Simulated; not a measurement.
# Lattice dynamics of CeO2 (Fm-3m), part 2 of 2

How does CeO2 (Fm-3m) vibrate, and is this structure a minimum?

DFT PBEsol+U, scalar-relativistic, plane waves, PAW.

So far. Step 4 (Relaxing to small forces for the phonons): The forces vanish by symmetry and the pressure is -0.008 GPa, within the tolerances set. The cell now holds 13.20 Å³/atom. The relaxed cell has a = 5.410 Å (conventional setting).

### 5. Linear response at the zone centre

The zone centre is the only wavevector solved here; it holds the modes that light can see, as far as symmetry allows. The response to a homogeneous field gives the Born charges and the dielectric tensor.

input.yaml

```yaml
crystal:
  lattice:
    - [0.0, 2.705177073, 2.705177073]
    - [2.705177073, 0.0, 2.705177073]
    - [2.705177073, 2.705177073, 0.0]
  atoms:
    - { symbol: Ce, position: [0.0, 0.0, 0.0] }
    - { symbol: O, position: [0.25, 0.25, 0.25] }
    - { symbol: O, position: [0.75, 0.75, 0.75] }
kpoints:
  mp_grid: { grid: [8, 8, 8] }
hamiltonian:
  xc: pbesol
  hubbard:
    sites: [{ species: Ce, l: f, u_eff: 5.0 }]
    projectors: ortho-atomic
scf:
  occupations: { method: fixed }
  convergence: { dr2_threshold: 1.0e-10 }
output:
  eigenvalues: true
phonons:
  method: dfpt
  dielectric: true
  rigid_motions: translations
```

Command:

```bash
$ dft run input.yaml --threads 4 --pin off --max-ram 15360MiB --backend cpu --events-out ev --progress --plain --runs-dir out
```

Numbers of over 12 decimals in the logs are rounded to 6 here.

The program printed:

```text
[...]
Crystal: 3 atoms, lattice volume = 39.593 Å³
Basis set: ecut = 420 eV, 749 PW (Γ), exchange–correlation on 54×54×54 points (8 copies of the dense FFT grid, shifted against one another)
Bands: 16, of which v1, the nominal top of the filled ones, is band 12 counted from 1 (11 counted from 0)
Symmetry: 48 space group operations
k-points: 95 of 512 (irreducible under 4 space group operations, time reversal used)
[...]
SCF iter   1: F=—  HF=-7614.070361 eV  |F-HF|=—  |Δ(HF+E_count)|=         —  Δρ=2.14e-1  dr2=1.05e1  ethr=3.10e-3  ⟨swp⟩=3.0  Hψ=6735  notcnv=0  defer=55
[...]
SCF iter  15: F=-7609.943368 eV  HF=-7609.943368 eV  |F-HF|=5.46e-12  |Δ(HF+E_count)|=  7.64e-11  Δρ=1.14e-7  dr2=5.59e-12  ethr=1.00e-12  ⟨swp⟩=12.2  Hψ=12264  notcnv=0
SCF 1 converged in 15 iterations: F = -7609.943368 eV  dr2 = 5.59e-12
[...]
DFPT response loops at Γ: preconditioner auto → none (the input reference at scf.mixing.eps_inf says where Resta's filter doesn't serve); β = 0.50; Broyden in place of MSR1
── the response to a field inside a basis, on 8×8×8 k-points: an SCF that follows is theirs, and a resumed run solves both again ──
Bands: 13, of which v1, the nominal top of the filled ones, is band 12 counted from 1 (11 counted from 0)
k-points: 60 of 512 (irreducible under 12 space group operations)
[...]
Eigensolver: Dense (60 Hₖ)
SCF iter   1: F=—  HF=-7609.945347 eV  |F-HF|=—  |Δ(HF+E_count)|=         —  Δρ=5.59e-4  dr2=1.93e-5  ethr=1.00e-1
[...]
SCF iter   7: F=-7609.945353 eV  HF=-7609.945353 eV  |F-HF|=1.00e-11  |Δ(HF+E_count)|=  8.19e-12  Δρ=1.49e-7  dr2=9.37e-12  ethr=1.00e-12
SCF 1 converged in 7 iterations: F = -7609.945353 eV  dr2 = 9.37e-12
[...]
SCF converged after 15 iterations
Free energy (F): -7609.943368 eV
[...]
Internal energy: -7609.943368 eV  (E = F + TS)
E sigma→0 (E₀):  -7609.943368 eV
Fermi energy:    11.405520 eV
[...]
--- Band table (eV; the first three rows and the last of 95) ---
  k-point 0: bands = [... 8 lower, 7.2864, 10.9328, 10.9328, 10.9328, 13.8745, 14.2088, 14.2088, 14.2088]
  k-point 1: bands = [... 8 lower, 7.6986, 10.7465, 10.8321, 10.8321, 13.8928, 14.1898, 14.1898, 14.2099]
  k-point 2: bands = [... 8 lower, 8.6754, 10.3987, 10.6598, 10.6598, 13.9430, 14.1254, 14.1254, 14.2126]
  k-point 94: bands = [... 8 lower, 10.2539, 10.2539, 10.6070, 10.7362, 13.8782, 14.0213, 14.0213, 14.2324]
Occupation matrices written to <dir>
--- Phonons (Γ-DFPT): 2 representative perturbations + reference, on 95 of 512 k-points (Σ response iterations 20) ---
  k mesh reduced under 4 symmetry operations, with k and −k counted as one. Each operation leaves every solved perturbation unchanged. A smaller set is not considered because the run has a Hubbard term
  ASR residual: 9.219e-5 → 0.000e0 eV/Å²; symmetrization residual: 6.060e-8 eV/Å²
  ASR residual per site (eV/Å²): 9.22e-5 1.95e-5 1.95e-5
  Γ frequencies (cm⁻¹): 0.00 0.00 0.00 279.55 279.55 279.55 446.92 446.92 446.92
  ε∞ (high-frequency dielectric tensor):
        6.489830    -0.000000     0.000000
       -0.000000     6.489830     0.000000
        0.000000     0.000000     6.489830
  ε⁰ (static dielectric tensor: ions relaxed, cell fixed):
       25.306899     0.000000     0.000000
        0.000000    25.306899    -0.000000
        0.000000    -0.000000    25.306899
  ε⁰ − ε∞ (ionic part):
       18.817070     0.000000     0.000000
        0.000000    18.817070    -0.000000
        0.000000    -0.000000    18.817070
  softest optical mode at Γ: 279.55 cm⁻¹; the repairs (sum rule, projections) moved no ω² at Γ by more than (0.58 cm⁻¹)²
  Born effective charges Z* (e; rows j = field, columns β = displacement):
    site 0:
         5.55171    0.00000   -0.00000
        -0.00000    5.55171   -0.00000
         0.00000    0.00000    5.55171
    site 1:
        -2.77586   -0.00000    0.00000
         0.00000   -2.77586    0.00000
        -0.00000   -0.00000   -2.77586
    site 2:
        -2.77586   -0.00000    0.00000
         0.00000   -2.77586    0.00000
        -0.00000   -0.00000   -2.77586
  Z* charge neutrality: 4.020e-4 e pre-enforcement
  solved inside a basis spanned on kpoints, on 8×8×8 k-points, its susceptibility summed on 12×12×12: ε∞ is read to err by 1.9e-2, Z* by 1.9e-2 e (field_mesh: kpoints solves on kpoints); Z* is corrected for what the basis lacks
  optical modes at Γ without the LO–TO term, one row a degenerate level:
      ω (cm⁻¹)  modes    IR ((D/Å)²/amu)
        279.55      3            81.8922
        446.92      3             0.0000
  optical modes at Γ + LO–TO along q̂ = [1.0000, 0.0000, 0.0000]:
      ω (cm⁻¹)  modes    IR ((D/Å)²/amu)
        279.55      2            54.5948
        446.92      3             0.0000
        552.03      1            27.2974
  optical modes at Γ + LO–TO along q̂ = [0.0000, 1.0000, 0.0000]:
      ω (cm⁻¹)  modes    IR ((D/Å)²/amu)
        279.55      2            54.5948
        446.92      3             0.0000
        552.03      1            27.2974
  optical modes at Γ + LO–TO along q̂ = [0.0000, 0.0000, 1.0000]:
      ω (cm⁻¹)  modes    IR ((D/Å)²/amu)
        279.55      2            54.5948
        446.92      3             0.0000
        552.03      1            27.2974
```

It took 22 s on 4 threads of Intel Xeon Platinum 8375C at 2.90GHz (Ice Lake), shared host; peak memory 0.73 GiB; 78 s of CPU time.

The column dr2 measures how far the density is from self-consistency, as an energy; F and HF (Harris–Foulkes) agree once it is small.

This step gave:

```yaml
sum_rule_residual_before_enforcement: 9.22e-5 eV/Å²
miss_of_the_charge_sum_rule: 4.02e-4 e
estimated_error_of_the_dielectric_tensor: 0.01881
estimated_error_of_the_born_charges: 0.01893 e
point_group: m-3m
highest_optical_mode_at_the_zone_centre_no_lo_to_term: 446.9 cm⁻¹
lowest_optical_zone_centre_mode: 279.6 cm⁻¹
mean_high_frequency_dielectric_constant: 6.490
largest_born_charge_third_of_the_trace: 5.552 e
mean_static_dielectric_constant: 25.31
top_of_the_zone_centre_spectrum_with_the_field: 552.0 cm⁻¹
```

Without the LO-TO term. Patterns of degenerate modes are one choice out of their space. Modes at Γ, with each element's share of the kinetic energy:

```csv
mode,frequency (cm⁻¹),symmetry,Ce %,O %
1,0.0,acoustic,81,19
2,0.0,acoustic,81,19
3,0.0,acoustic,81,19
4,279.6,T1u,19,81
5,279.6,T1u,19,81
6,279.6,T1u,19,81
7,446.9,T2g,0,100
8,446.9,T2g,0,100
9,446.9,T2g,0,100
```

Displacements in mode 4 (279.6 cm⁻¹), the largest set to 1:
```
Ce1 -0.23  0.00  0.00
O2   1.00  0.00  0.00
O3   1.00  0.00  0.00
```

Displacements in mode 7 (446.9 cm⁻¹), the largest set to 1:
```
Ce1  0.00  0.00  0.00
O2   0.00  0.28 -1.00
O3   0.00 -0.28  1.00
```

Optical modes at the zone centre, without and with the macroscopic field of the longitudinal modes; each column is sorted by frequency, so a row need not hold one and the same mode. Modes with and without the field, by row:

| rank among optical modes | no field (cm⁻¹) | q along (1, 0, 0) (cm⁻¹) |
| --- | --- | --- |
| 1 | 279.6 | 279.6 |
| 2 | 279.6 | 279.6 |
| 3 | 279.6 | 446.9 |
| 4 | 446.9 | 446.9 |
| 5 | 446.9 | 446.9 |
| 6 | 446.9 | 552 |

Born charge (rows field, columns displacement) (e), principal values of the symmetric part by kind of site:

| atom | atoms with these values | low | middle | high | mean |
| --- | --- | --- | --- | --- | --- |
| Ce1 | 1 | 5.55 | 5.55 | 5.55 | 5.55 |
| O2 | 2 | -2.78 | -2.78 | -2.78 | -2.78 |

In full for O2:

```
-2.78  0.00  0.00
 0.00 -2.78  0.00
 0.00  0.00 -2.78
```

High-frequency dielectric tensor:

```
6.49 0.00 0.00
0.00 6.49 0.00
0.00 0.00 6.49
```

Static dielectric tensor (ions relaxed, fixed cell):

```
25.31  0.00  0.00
 0.00 25.31  0.00
 0.00  0.00 25.31
```

Transverse modes. Lines of the infrared spectrum (strongest = 100):

```
position (cm⁻¹)  label  relative intensity
            280    T1u                 100
            447    T2g                 0.0
```

Before it was imposed, the acoustic sum rule was missed by 9.2e-5 eV/Å² and the charge sum rule by 4.0e-4 e. Small misses are needed for a sound result but don't prove that mesh and cutoff are converged. The lowest optical mode is real, 280 cm⁻¹.

### 6. Results

```yaml
space_group_after_relaxation_within_0p01_a: Fm-3m
volume_per_atom: 13.2 Å³
gap_on_the_k_mesh: 2.38 eV
highest_optical_mode_at_the_zone_centre_no_lo_to_term: 447 cm⁻¹
top_of_the_zone_centre_spectrum_with_the_field: 552 cm⁻¹
lowest_optical_zone_centre_mode: 280 cm⁻¹
mean_high_frequency_dielectric_constant: 6.49
mean_static_dielectric_constant: 25.3
largest_born_charge_third_of_the_trace: 5.55 e
imaginary_modes_at_gamma_the_only_wavevector_solved: none
```

What this shows: The structure is stable against zone-centre distortions, since no mode there is imaginary; other wavevectors were not solved, so zone-boundary instabilities are untested. Without the field, the optical modes at Γ span 280 to 447 cm⁻¹. No dispersion was computed. The highest mode in this list at Γ, 446.9 cm⁻¹, is mostly motion of O (100 % of the kinetic energy). With the macroscopic field of the longitudinal modes the top of the zone-centre spectrum lies at 552 cm⁻¹, against 447 cm⁻¹ without it. Lattice motion raises the mean dielectric constant from 6.490 to 25.31. The strongest infrared line is at 280 cm⁻¹. Spin-orbit coupling is left out, which can matter for the heavy elements here. These are harmonic frequencies at zero temperature: anharmonic shifts, linewidths and thermal expansion are left out.

Computed beside measured:

| quantity | measured | PBEsol+U, PAW |
| --- | --- | --- |
| lattice constant a (Å) | 5.41168 | 5.410 (-0.0 %) |
| Raman mode, F2g (cm⁻¹) | 465 | 447 (-3.9 %) |

Measured values from pmc:5294393 (2017) and arxiv:1205.3334 (2012).

Verdict: The lattice constant a matches within 0.05 %: good agreement. The Raman mode is off by -3.9 %: fair agreement. The grades are ours: good and fair within 0.7 and 1.5 % for the lattice constant a and 3 and 7 % for the Raman mode. Zero-point motion and thermal expansion (measured at up to 300 K) are not in the computed lattice constants and Raman mode.

[Logs are printed without paths, hosts, clocks, repeated set-up lines and the standing remarks that a program may print on its own settings, such as how far it seeks lower states.]

[Hosts, paths, dates, database ids (printed as entryN), source tags and the programs' standing remarks are cut or masked in the printed files.]
